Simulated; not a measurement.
**Fe_Mg (+2) in a 72-atom cell of MgF2 (P4_2/mnm)**

Aim: the structure, spin and electronic states of Fe_Mg in MgF2 (P4_2/mnm) with charge +2. The model is a cell of 72 host atoms with 1 Mg taken out and 1 Fe put in.

Main program and level: unnamed code; plane-wave PAW DFT, PBEsol; relaxation and single points of a defect supercell at fixed charge in a uniform background.

Most raw output is cut from this account.

In doubt: warnings of the run leave room for a lower electronic state (step 3), so energies may not be the lowest and differences between runs may mislead.

**1. Set-up**

The cell holds 72 atoms: 23 Mg, 48 F and 1 Fe. Cell: a = 9.279 Å, b = 9.279 Å, c = 9.191 Å, α = 90.0°, β = 90.0°, γ = 90.0°. It derives from MgF2 (space group P4_2/mnm). Nearest the centre at fractional (0.500, 0.500, 0.667): Fe68 at 0.00 Å, F15 at 1.99 Å, F71 at 1.99 Å, F28 at 2.00 Å, F54 at 2.00 Å, F34 at 2.00 Å, F48 at 2.00 Å, Mg62 at 3.06 Å. The cell carries charge +2.

Known beforehand: the electronic dielectric constant, (2.03, 2.03, 2.06), and the static one, (5.73, 5.73, 4.84), from a response run on this crystal (DFPT, PBEsol) at that run's own cell.

The cell's shortest repeat is 9.2 Å.

**2. Relaxation, PBEsol**

Each atom starts 0.05 Å or so off its site in a random direction: a symmetric start keeps its symmetry, and would miss off-centre moves and Jahn–Teller distortions. Forces are taken at one point at (¼, ¼, ¼). The cell holds 2 electrons fewer than the neutral one, with a uniform background that keeps it neutral on the whole.

qp2.relax/input.yaml

```yaml
crystal:
  lattice:
    - [9.27873723, 0.0, 0.0]
    - [0.0, 9.27873723, 0.0]
    - [0.0, 0.0, 9.19092355]
  atoms:
    - { symbol: Mg, position: [0.25, 0.25, 0.16666667] }
    - { symbol: Mg, position: [0.0, 0.0, 0.0] }
    - { symbol: F, position: [0.34826869, 0.34826869, 0.0] }
    - { symbol: F, position: [0.40173131, 0.09826869, 0.16666667] }
    - { symbol: F, position: [0.15173131, 0.15173131, 0.0] }
    - { symbol: F, position: [0.09826869, 0.40173131, 0.16666667] }
    - { symbol: Mg, position: [0.25, 0.25, 0.5] }
    - { symbol: Mg, position: [0.0, 0.0, 0.33333333] }
    - { symbol: F, position: [0.34826869, 0.34826869, 0.33333333] }
    - { symbol: F, position: [0.40173131, 0.09826869, 0.5] }
    - { symbol: F, position: [0.15173131, 0.15173131, 0.33333333] }
    - { symbol: F, position: [0.09826869, 0.40173131, 0.5] }
    - { symbol: Mg, position: [0.25, 0.25, 0.83333333] }
    - { symbol: Mg, position: [0.0, 0.0, 0.66666667] }
    - { symbol: F, position: [0.34826869, 0.34826869, 0.66666667] }
    - { symbol: F, position: [0.40173131, 0.09826869, 0.83333333] }
    - { symbol: F, position: [0.15173131, 0.15173131, 0.66666667] }
    - { symbol: F, position: [0.09826869, 0.40173131, 0.83333333] }
    - { symbol: Mg, position: [0.25, 0.75, 0.16666667] }
    - { symbol: Mg, position: [0.0, 0.5, 0.0] }
    - { symbol: F, position: [0.34826869, 0.84826869, 0.0] }
    - { symbol: F, position: [0.40173131, 0.59826869, 0.16666667] }
    - { symbol: F, position: [0.15173131, 0.65173131, 0.0] }
    - { symbol: F, position: [0.09826869, 0.90173131, 0.16666667] }
    - { symbol: Mg, position: [0.25, 0.75, 0.5] }
    - { symbol: Mg, position: [0.0, 0.5, 0.33333333] }
    - { symbol: F, position: [0.34826869, 0.84826869, 0.33333333] }
    - { symbol: F, position: [0.40173131, 0.59826869, 0.5] }
    - { symbol: F, position: [0.15173131, 0.65173131, 0.33333333] }
    - { symbol: F, position: [0.09826869, 0.90173131, 0.5] }
    - { symbol: Mg, position: [0.25, 0.75, 0.83333333] }
    - { symbol: Mg, position: [0.0, 0.5, 0.66666667] }
    - { symbol: F, position: [0.34826869, 0.84826869, 0.66666667] }
    - { symbol: F, position: [0.40173131, 0.59826869, 0.83333333] }
    - { symbol: F, position: [0.15173131, 0.65173131, 0.66666667] }
    - { symbol: F, position: [0.09826869, 0.90173131, 0.83333333] }
    - { symbol: Mg, position: [0.75, 0.25, 0.16666667] }
    - { symbol: Mg, position: [0.5, 0.0, 0.0] }
    - { symbol: F, position: [0.84826869, 0.34826869, 0.0] }
    - { symbol: F, position: [0.90173131, 0.09826869, 0.16666667] }
    - { symbol: F, position: [0.65173131, 0.15173131, 0.0] }
    - { symbol: F, position: [0.59826869, 0.40173131, 0.16666667] }
    - { symbol: Mg, position: [0.75, 0.25, 0.5] }
    - { symbol: Mg, position: [0.5, 0.0, 0.33333333] }
    - { symbol: F, position: [0.84826869, 0.34826869, 0.33333333] }
    - { symbol: F, position: [0.90173131, 0.09826869, 0.5] }
    - { symbol: F, position: [0.65173131, 0.15173131, 0.33333333] }
    - { symbol: F, position: [0.59826869, 0.40173131, 0.5] }
    - { symbol: Mg, position: [0.75, 0.25, 0.83333333] }
    - { symbol: Mg, position: [0.5, 0.0, 0.66666667] }
    - { symbol: F, position: [0.84826869, 0.34826869, 0.66666667] }
    - { symbol: F, position: [0.90173131, 0.09826869, 0.83333333] }
    - { symbol: F, position: [0.65173131, 0.15173131, 0.66666667] }
    - { symbol: F, position: [0.59826869, 0.40173131, 0.83333333] }
    - { symbol: Mg, position: [0.75, 0.75, 0.16666667] }
    - { symbol: Mg, position: [0.5, 0.5, 0.0] }
    - { symbol: F, position: [0.84826869, 0.84826869, 0.0] }
    - { symbol: F, position: [0.90173131, 0.59826869, 0.16666667] }
    - { symbol: F, position: [0.65173131, 0.65173131, 0.0] }
    - { symbol: F, position: [0.59826869, 0.90173131, 0.16666667] }
    - { symbol: Mg, position: [0.75, 0.75, 0.5] }
    - { symbol: Mg, position: [0.5, 0.5, 0.33333333] }
    - { symbol: F, position: [0.84826869, 0.84826869, 0.33333333] }
    - { symbol: F, position: [0.90173131, 0.59826869, 0.5] }
    - { symbol: F, position: [0.65173131, 0.65173131, 0.33333333] }
    - { symbol: F, position: [0.59826869, 0.90173131, 0.5] }
    - { symbol: Mg, position: [0.75, 0.75, 0.83333333] }
    - { symbol: Fe, position: [0.5, 0.5, 0.66666667] }
    - { symbol: F, position: [0.84826869, 0.84826869, 0.66666667] }
    - { symbol: F, position: [0.90173131, 0.59826869, 0.83333333] }
    - { symbol: F, position: [0.65173131, 0.65173131, 0.66666667] }
    - { symbol: F, position: [0.59826869, 0.90173131, 0.83333333] }
  host:
    repeats: [2, 2, 3]
    atoms:
      - { symbol: Mg, position: [0.5, 0.5, 0.5] }
      - { symbol: Mg, position: [0.0, 0.0, 0.0] }
      - { symbol: F, position: [0.69653738, 0.69653738, 0.0] }
      - { symbol: F, position: [0.80346262, 0.19653738, 0.5] }
      - { symbol: F, position: [0.30346262, 0.30346262, 0.0] }
      - { symbol: F, position: [0.19653738, 0.80346262, 0.5] }
total_charge: 2
basis:
  ecutwfc: 420
  xc_grid: 2
hamiltonian:
  xc: pbesol
  pseudopotentials: { kind: paw, paw: { folder: soft_1 }, xc_functional: pbe }
kpoints:
  mp_grid: { grid: [1, 1, 1], shift: [0.25, 0.25, 0.25] }
scf:
  occupations: { method: fixed }
  max_iter: 80
output:
  forces: true
  charged_corrections:
    epsilon: [2.03, 2.03, 2.06]
    static_epsilon: [5.73, 5.73, 4.84]
    defect_position: [0.5, 0.5, 0.666667]
relax:
  f_tol: 0.02
  max_steps: 80
  random_displacement: { amplitude: 0.05, seed: 5342 }
checkpoint:
  write: "../qp2.relax.run"
  compress: false
  write_wavefunctions: true
  write_every: 100000
```

Launch:

```
$ dft run input.yaml --threads 4 --pin off --max-ram 15073MiB --backend cpu --events-out ev --progress --plain --runs-dir out
```

Elapsed: 58 s, on 4 threads of Arm Neoverse V2, shared host; peak memory 1.5 GiB.

Residual by cycle:

cycle, log10 residual and a bar from the least value:
```
        1        2.6 ##############################
        8        1.3 ##################
       15        1.2 ################
       23        0.9 ##############
       30        0.8 #############
       37        0.8 #############
       44        0.7 ############
       51        0.1 ######
       58        0.7 ############
       66        0.7 ############
       73       -0.5 
       80       -0.3 ##
```

After 80 cycles the residual stands at 0.47, against 5.8 at cycle 41 and a least value of 0.18. The cap of 80 cycles in the input ended the loop.

The program's message: “Error: did not converge after 80 iterations: dr2 = 4.67e-1 (threshold 1.00e-5), under the density mixer `msr1`, which `scf.mixing.algorithm: auto` chose by the deck's other keys (type `scf.mixing.algo …”

**3. Geometry**

Random displacements of about 0.05 Å break the site symmetry at the start, so that the relaxation can reach a distorted minimum if there is one. Forces are taken at one point at (¼, ¼, ¼). The cell holds 2 electrons fewer than the neutral one, with a uniform background that keeps it neutral on the whole.

The mend: a small smearing, so that levels that cross can share an electron.

qp2.relax_smeared/input.yaml, as its differences from qp2.relax/input.yaml of step 2:

```diff
@@ -97,3 +97,3 @@
 scf:
-  occupations: { method: fixed }
+  occupations: { method: fermi_dirac, width: 0.01 }
   max_iter: 80
@@ -110,3 +110,3 @@
 checkpoint:
-  write: "../qp2.relax.run"
+  write: "../qp2.relax_smeared.run"
   compress: false
```

Elapsed: 8.8 min, on 4 threads; peak memory 2.1 GiB.

Step by step:

| step | energy less that of the first step (eV) | largest force component (eV/Å) |
| --- | --- | --- |
| 1 | 0.0000 | 1.8460 |
| 2 | -1.2119 | 1.4790 |
| 3 | -2.6659 | 0.8431 |
| 4 | -2.8202 | 0.1801 |
| 5 | -2.8327 | 0.0674 |
| 6 | -2.8352 | 0.0105 |

The atoms that moved most (Å, from the sites as typed, ahead of the random displacement, the mean shift of all atoms taken out):

| atom | dx | dy | dz | length |
| --- | --- | --- | --- | --- |
| F15 | 0.139 | 0.140 | 0.000 | 0.198 |
| F71 | -0.140 | -0.140 | 0.000 | 0.197 |
| F48 | -0.058 | 0.059 | 0.179 | 0.197 |
| F28 | 0.058 | -0.058 | 0.179 | 0.197 |
| F54 | -0.058 | 0.058 | -0.179 | 0.196 |
| F34 | 0.058 | -0.058 | -0.178 | 0.196 |
| Mg13 | -0.053 | -0.053 | 0.062 | 0.098 |
| Mg7 | -0.053 | -0.053 | -0.062 | 0.098 |

The largest force component ends at 0.0105 eV/Å, within the tolerance of 0.02 eV/Å. The energy fell by 2.84 eV, counted from the randomly displaced start.

Neighbours of Fe68 at the end:

| atom | distance (Å) |
| --- | --- |
| F15 | 1.794 |
| F71 | 1.794 |
| F34 | 1.814 |
| F54 | 1.814 |
| F48 | 1.814 |
| F28 | 1.814 |
| Mg56 | 3.116 |
| Mg62 | 3.116 |

**4. Single point**

The relaxed structure is kept and the sampling changed to a 2×2×2 shifted mesh. This run also reports how far each state near the gap is spread.

The sampling is now a 2×2×2 shifted mesh.

qp2.point/input.yaml

```yaml
crystal:
  checkpoint: "../qp2.relax_smeared.run"
  host: checkpoint
total_charge: 2
basis:
  ecutwfc: 420
  xc_grid: 2
hamiltonian:
  xc: pbesol
  pseudopotentials: { kind: paw, paw: { folder: soft_1 }, xc_functional: pbe }
kpoints:
  mp_grid: { grid: [2, 2, 2], shift: [0.5, 0.5, 0.5] }
scf:
  occupations: { method: fermi_dirac, width: 0.01 }
  max_iter: 80
output:
  forces: true
  eigenvalues: true
  charged_corrections:
    epsilon: [2.03, 2.03, 2.06]
    static_epsilon: [5.73, 5.73, 4.84]
    defect_position: [0.5, 0.5, 0.666667]
  eigenstates: { localisation: true }
  populations: true
checkpoint:
  read: "../qp2.relax_smeared.run"
  write: "../qp2.point.run"
  compress: false
  write_wavefunctions: false
  write_every: 100000
```

It took 4 min on 4 threads; peak memory 5 GiB; 16 min of CPU time.

Under PBEsol at a 2×2×2 shifted mesh the largest force component on this structure is 0.01 eV/Å.

From eigenstates.tsv, first k-point; energies on the run's zero. The participation number counts the atoms that a state is spread over, of 72; bands count from 0.

| spin | band | energy (eV) | occupation | participation | largest share on | share |
| --- | --- | --- | --- | --- | --- | --- |
| both | 285 | 2.125 | 2.00 | 19.9 | F57 | 0.08 |
| both | 286 | 2.136 | 2.00 | 19.4 | F58 | 0.07 |
| both | 287 | 2.305 | 2.00 | 32.7 | F40 | 0.05 |
| both | 288 | 2.618 | 1.63 | 1.8 | Fe68 | 0.74 |
| both | 289 | 2.626 | 1.33 | 2.0 | Fe68 | 0.69 |
| both | 290 | 2.631 | 1.09 | 2.1 | Fe68 | 0.68 |
| both | 291 | 4.704 | 0.00 | 2.3 | Fe68 | 0.65 |
| both | 292 | 4.775 | 0.00 | 2.2 | Fe68 | 0.66 |
| both | 293 | 9.778 | 0.00 | 69.6 | Mg62 | 0.02 |
| both | 294 | 10.946 | 0.00 | 52.5 | F3 | 0.03 |
| both | 295 | 11.050 | 0.00 | 56.1 | F45 | 0.02 |

Valence electrons by atom (Löwdin), nearest atoms first, with the excess over far atoms of the same element, which can also hold differences between inequivalent host sites (the log counts sites from 0):

| atom | distance from the centre (Å) | electrons | excess |
| --- | --- | --- | --- |
| Fe68 | 0.00 | 14.471 | - |
| F15 | 1.79 | 7.477 | -0.295 |
| F71 | 1.80 | 7.477 | -0.295 |
| F48 | 1.81 | 7.506 | -0.266 |
| F28 | 1.81 | 7.506 | -0.266 |
| F54 | 1.82 | 7.506 | -0.266 |
| F34 | 1.82 | 7.506 | -0.266 |
| Mg62 | 3.11 | 8.336 | -0.003 |

From the caveats of place-levels on the PBEsol run of this state at a 2×2×2 shifted mesh, each cut to its opening words:

- charge +2: it parts from the run that its charge is read beside by 2 carriers, of which the mean alone is read, by its potential at epsilon [2.03, 2.03, 2.06], taken for [...]
- charge +2: its alignment with the host at atomic sites is doubtful: the mean over the far sites moves by +0.1272 eV from their farther parts to their nearer, more than [...]
- charge +2: its displacements don't fall off away from the defect: farther atoms stand 0.015 Å off the host's places

**5. What came out**

| Item | Value |
| --- | --- |
| charge | +2 |
| total moment | none, the run has no spin polarisation |
| energy over the lowest state of this charge, uncorrected | 0.91 eV |
| energy gained in the first finished relaxation of this state as set up | 2.84 eV, from the randomly displaced start |
| largest displacement from the ideal sites | 0.20 Å |
| neighbours of Fe68 | F 1.79, F 1.79, F 1.81, F 1.81, F 1.81, F 1.81 Å |
| move of Fe68 off its site | 0.00 Å |
| states at the filling edge | filled in part |

In words: At charge +2 the cell relaxes by 2.84 eV from its start (a figure that depends in part on that start) in its first finished relaxation; after the last one (PBEsol) atoms stand up to 0.20 Å from the ideal sites. place-levels (PBEsol) holds charge +2 at 2 μB (lowest), 4 μB (0.16 eV over the lowest) and 0 μB (0.88 eV over the lowest), and puts (+2/+1) at -0.40 eV above the valence top, with a gap of 6.89 eV. Another run of this charge, with another spin or start, lies 0.91 eV lower under PBEsol at a 2×2×2 shifted mesh, so this is not the ground state. The energy fell by 2.835 eV from the randomly displaced start; against the sites as typed, F15 ends farthest off, by 0.20 Å, once the mean shift is taken out. Under PBEsol at a 2×2×2 shifted mesh, some levels at the filling edge are filled in part, under a smearing of 0.01 eV. Fixed occupations did not converge here, and a width of 0.01 eV did. What this leaves open: PBEsol makes the gap too small and tends to spread out bound carriers.

[Logs are printed without paths, hosts, clocks, repeated set-up lines and the standing remarks that a program may print on its own settings, such as how far it seeks lower states.]

[Hosts, paths, dates, database ids (printed as entryN), source tags and the programs' standing remarks are cut or masked in the printed files.]

[A defect's name tells the site on which it was built; relaxed atoms can leave that site.]

[For some hosts the program warned that the k-mesh of the response run may be too coarse for force constants and the static dielectric constant; such warnings are not shown here.]
